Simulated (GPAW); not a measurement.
All by GPAW, PBE, RPA, without spin-orbit coupling, without spin polarisation; meshes and broadenings differ.

Task: Order these by electronic dielectric constant ε∞ (mean of the axes), highest first.
A. WS2 (P6_3/mmc), 18.2 Å³ an atom
B. BaS (Fm-3m), 32.6 Å³ an atom
C. SnS2 (P-3m1), 22.4 Å³ an atom
D. ZnS (F-43m), 19.7 Å³ an atom

Result: A (10.01), C (7.21), D (5.63), B (4.49).

For reference: SnS2, ε∞ = 7.92 along the first axis, strongest peak along the first axis at 5.51 eV; ZnS, ε∞ = 5.63 along the first axis, strongest peak along the first axis at 5.95 eV; BaS, ε∞ = 4.49 along the first axis, strongest peak along the first axis at 6.83 eV; WS2, ε∞ = 12.45 along the first axis, strongest peak along the first axis at 2.99 eV.

Wall times in the study that this comes from, which may hold more runs than are used here (GPAW, PBE), on shared hosts:

| run | formula | atoms | k-mesh | cutoff | local-field cutoff | hardware | runs | wall time |
| --- | --- | --- | --- | --- | --- | --- | --- | --- |
| states at fixed density | SnS2; ZnS; BaS | 2 to 3 | 12×12×5 to 11×11×11 | 500 eV | – | 1 thread of Arm Neoverse V1 | 15 | 33 s to 2.7 min each |
| dielectric function | SnS2; ZnS | 2 to 3 | 12×12×5 to 11×11×11 | 500 eV | 50 eV | 1 thread of Arm Neoverse V1 | 2 | 5.5 to 21 s each |
| SCF | SnS2; ZnS; BaS | 2 to 3 | 6×6×6 to 7×7×7 | 500 eV | – | 1 thread of Arm Neoverse V1 | 14 | 5.4 to 24 s each |
| dielectric function | BaS; WS2 | 2 to 6 | 9×9×9 to 12×12×6 | 450 eV to 500 eV | 30 eV to 50 eV | 1 thread of Arm Neoverse N1 | 2 | 16 s to 1.7 min each |
| SCF | BaS; WS2 | 2 to 6 | 9×9×2 to 6×6×6 | 450 eV to 500 eV | – | 1 thread of Arm Neoverse N1 | 6 | 14 to 62 s each |
| states at fixed density | BaS; WS2 | 2 to 6 | 6×6×6 to 12×12×6 | 450 eV to 500 eV | – | 1 thread of Arm Neoverse N1 | 7 | 3.6 to 13 min each |
| SCF | SnS2 | 3 | 9×9×4 | 500 eV | – | 1 thread of Arm Neoverse V2 | 1 | 16 s |

Each time is that of one step. Some steps read the files of earlier runs, which need not all be listed here.
